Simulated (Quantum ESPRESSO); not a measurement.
# O K ELNES/XANES of Al2O3 (Corundum, R-3c) from DFT, part 4 of 4

Aim: the near-edge shape at the O K edge of Al2O3 (Corundum, R-3c), and what the core hole does to it.

Quantum ESPRESSO 7.5; X-ray absorption near-edge structure, plane-wave PAW PBE, one-electron final states by a Lanczos continued fraction.

So far. Step 8 (Spectrum with FCH, O atom 5): Main maxima below 24 eV (height): 4.2 eV (2.58), 7.3 eV (2.67), 16.7 eV (0.52), 18.9 eV (0.56) and 22.8 eV (0.97).  Step 8 (Spectrum with FCH, O atom 5): The hole costs E(hole) − E(ground) = 528.11 eV, and the lowest empty level of the hole cell lies at 13.44 eV, which puts the zero at 541.55 eV. One term is added: -8.91 eV, since the hole is spin-paired here and a spin-polarised one costs that much less in the free atom (computed apart).

## (12) Cell with XCH, O atom 5

Level of this step: plane-wave PAW DFT, PBE, scalar-relativistic, self-consistent field (Quantum ESPRESSO).

The holes are 4.8 Å apart. The excited electron is kept in the cell, where it fills the lowest empty states and screens the hole.

Changed against the first core-hole run: core hole to XCH.

The input, scf.in:

```
&control
   calculation='scf', prefix='x', pseudo_dir='../pp', outdir='tmp', tprnfor=.true.
/
&system
   ibrav=0, nat=10, ntyp=3, nbnd=30
   ecutwfc=50, ecutrho=360
   occupations='smearing', smearing='gaussian', degauss=0.003
/
&electrons
   conv_thr=1.0e-07, electron_maxstep=120
   mixing_beta=0.5
/
ATOMIC_SPECIES
Al 1.0 Al.pbe-nl-kjpaw.UPF
Oh 1.0 O.pbe-n-kjpaw-1sch.UPF
O 1.0 O.pbe-n-kjpaw.UPF
CELL_PARAMETERS angstrom
  -2.38025000 4.12271393 0.00000000
  2.38025000 4.12271393 0.00000000
  -2.38025000 -1.37423798 -4.33186667
ATOMIC_POSITIONS crystal
Al   0.85216000 0.29568000 0.44352000
Al   0.64784000 0.70432000 0.05648000
Al   0.14784000 0.70432000 0.55648000
Al   0.35216000 0.29568000 0.94352000
Oh   0.75000000 0.80668000 0.75000000
O    0.44332000 0.50000000 0.75000000
O    0.05668000 0.19332000 0.75000000
O    0.25000000 0.19332000 0.25000000
O    0.55668000 0.50000000 0.25000000
O    0.94332000 0.80668000 0.25000000
K_POINTS automatic
5 5 5 0 0 0
```

On the command line:

```sh
$ OMP_NUM_THREADS=1 mpirun --oversubscribe --bind-to none -np 8 pw.x -nk 8 -in scf.in > scf.out
```

The program printed:

```text
     [... banner and references ...]
[banner, memory and clock lines left out]
using ibrav=0 with symmetry is DISCOURAGED, use correct ibrav instead

     G-vector sticks info

     bravais-lattice index     =            0
     lattice parameter (alat)  =       8.9960  a.u.
     unit-cell volume          =     573.7299 (a.u.)^3
     number of atoms/cell      =           10
     number of atomic types    =            3
     number of electrons       =        49.00
     number of Kohn-Sham states=           30
     kinetic-energy cutoff     =      50.0000  Ry
     charge density cutoff     =     360.0000  Ry
     scf convergence threshold =      1.0E-07
     mixing beta               =       0.5000
     number of iterations used =            8  plain     mixing
     Exchange-correlation= SLA  PW   PBX  PBC
                           (   1   4   3   4   0   0   0)

     celldm(1)=   8.996041  celldm(2)=   0.000000  celldm(3)=   0.000000
     celldm(4)=   0.000000  celldm(5)=   0.000000  celldm(6)=   0.000000

     crystal axes: (cart. coord. in units of alat)
               a(1) = (  -0.500000   0.866025   0.000000 )
               a(2) = (   0.500000   0.866025   0.000000 )
               a(3) = (  -0.500000  -0.288675  -0.909960 )

     reciprocal axes: (cart. coord. in units 2 pi/alat)
               b(1) = ( -1.000000  0.577350  0.366316 )
               b(2) = (  1.000000  0.577350 -0.732633 )
               b(3) = (  0.000000  0.000000 -1.098949 )

     PseudoPot. #1 for Al:     Pseudo is Projector augmented-wave + core cor, Zval =  3.0

     ../pp/O.pbe-n-kjpaw-1sch.UPF
     Pseudo is Projector augmented-wave + core cor, Zval =  7.0
[...]
total energy              =    -419.12342184 Ry
     estimated scf accuracy    <       0.00000018 Ry

     iteration # 15     ecut=    50.00 Ry     beta= 0.50
     Davidson diagonalization with overlap
     ethr =  3.75E-10,  avg # of iterations =  3.6

     End of self-consistent calculation

          k = 0.0000 0.0000 0.0000 (  3385 PWs)   bands (ev):

   -14.7184 -10.6800  -8.8628  -8.6339  -8.4598  -8.3059  -1.1501  -0.5690
     0.3858   1.8432   2.3030   2.8417   3.5648   3.9703   4.3443   5.0176
     5.4581   6.1882   6.5855   6.6777   7.3507   7.6406   7.7600   7.8693
    13.3145  16.7003  17.8771  18.5882  18.9574  19.3613

     [... bands of 38 further k-points ...]

     the Fermi energy is    15.9843 ev

!    total energy              =    -419.12342192 Ry
     total all-electron energy =     -2807.056616 Ry
     estimated scf accuracy    <          3.1E-09 Ry
     smearing contrib. (-TS)   =      -0.00006968 Ry
     internal energy E=F+TS    =    -419.12335223 Ry

     The total energy is F=E-TS. E is the sum of the following terms:
     one-electron contribution =     -45.16535765 Ry
     hartree contribution      =      60.41571804 Ry
     xc contribution           =     -58.68854780 Ry
     ewald contribution        =    -184.70194365 Ry
     one-center paw contrib.   =    -190.98322119 Ry

     convergence has been achieved in  15 iterations

     Forces acting on atoms (cartesian axes, Ry/au):

     atom    1 type  1   force =    -0.03537905   -0.06202155    0.06524154
     atom    2 type  1   force =    -0.03602271   -0.06164993   -0.06524154
     atom    3 type  1   force =    -0.03598008    0.07235012    0.04430809
[...]
atom    9 type  3   force =    -0.00442972   -0.00074517   -0.00387516
     atom   10 type  3   force =     0.00156952   -0.00420883    0.00387516

     Total force =     0.193290     Total SCF correction =     0.000043

     XML data file, charge density, pseudopotentials, collected wavefunctions
```

It took 29 s on 8 MPI ranks of Arm Neoverse V2, shared host; peak memory 0.12 GiB.

Energy with the hole: -38191.951 eV, cores included.

## (13) Excitation energy, O atom 5

With the excited electron kept in the cell the system stays neutral, and the energy difference is an excitation energy by itself. In a small cell that electron takes up a good share of the lowest empty band, or all of one, which shifts the value from the true onset.

The total-energy difference is 543.25 eV. With the free-atom term of -8.91 eV for this edge, the photon energy is 534.34 eV.

## (14) With and without the hole

Both curves are counted from their own zero, so only the shift of weight within the empty states shows.

```
E (eV)  no hole   FCH
  -2.0     0.03  0.04
  -1.0     0.04  0.06
   0.0     0.07  0.09
   1.0     0.13  0.20
   2.0     0.29  0.44
   3.0     0.65  1.06
   4.0     1.17  2.50
   5.0     1.29  2.28
   6.0     1.53  1.99
   7.0     2.07  2.50
   8.0     2.20  2.01
   9.0     2.90  1.44
  10.0     1.80  0.83
  11.0     0.90  0.51
  12.0     0.69  0.47
  13.0     0.51  0.41
  14.0     0.60  0.44
  15.0     0.56  0.50
  16.0     0.62  0.48
  17.0     0.54  0.50
  18.0     0.58  0.53
  19.0     0.54  0.56
  20.0     0.42  0.46
  21.0     0.56  0.49
  22.0     0.83  0.87
  23.0     0.97  0.96
  24.0     0.83  0.76
  25.0     0.67  0.58
  26.0     0.50  0.47
  27.0     0.43  0.38
  28.0     0.48  0.44
  29.0     0.48  0.50
  30.0     0.50  0.51
  31.0     0.54  0.53
  32.0     0.60  0.59
```

With each curve scaled to its own mean, the area from −2 to 6 eV with the hole is 7.7 against 4.4, and the centre of weight from −1 to 20 eV moves by -1.1 eV: the hole pulls the absorber's empty states down.

## (15) Runs not followed above

These runs aren't followed: redraws of a spectrum that repeat one shown, runs with a planted fault or a state judged unsound, or a program's part that gave no sound spectrum.

| program | step | status | elapsed |
| --- | --- | --- | --- |
| Quantum ESPRESSO | spectrum with FCH, other settings | converged | 37 s |

## (16) Summary of results

| Quantity | Value |
| --- | --- |
| absorber and edge | O K, atom 5 of the ground-state input (counted from 1) |
| surroundings | 2 Al at 1.85 Å and 2 Al at 1.97 Å (4-fold, site symmetry 2) |
| highest intensity below 16 eV | 7.3 eV above the zero, height 2.67 |
| photon energy of the zero, with the added terms | 532.6 eV (raw 541.5 eV; uncertain by a few eV) |

What this shows: The O K edge of atom 5, with 2 Al at 1.85 Å and 2 Al at 1.97 Å (4-fold, site symmetry 2), has its highest intensity of the first 16 eV at 7.3 eV above the zero, near 540 eV in photon energy (uncertain by a few eV), 2.7 times the mean level of the first 20 eV (Lorentzian half width 0.4 eV). With each curve scaled to its own mean, the area from −2 to 6 eV with the hole is 7.7 against 4.4, and the centre of weight from −1 to 20 eV moves by -1.1 eV: the hole pulls the absorber's empty states down. The neutral-cell energy lies +1.7 eV from the charged-cell zero, a gap made of the charged-cell error and of where the added electron settles. At the O K edge of atom 5 polarisation matters most near 7.6 eV, where the curves differ by 1.2 on this scale. The holes are only 4.8 Å apart, so the shape is probably not converged with cell size; no larger cell was run here. The structure is a published determination, not relaxed.

[Banner, clock and machine lines of the logs are left out without a mark of their own.]

[Logs are printed without paths, hosts, clocks, repeated set-up lines and the standing remarks that a program may print on its own settings, such as how far it seeks lower states.]

[Hosts, paths, dates, database ids (printed as entryN), source tags and the programs' standing remarks are cut or masked in the printed files.]

[Lists of maxima count a maximum above −3 eV only where it reaches 4 % of the highest in the window and stands out from its surroundings by 2 % of it (1.5 % where it reaches 55 %); shoulders and weaker maxima are passed over, and of the rest the first, up to two pre-edge ones and the few strongest are named.]
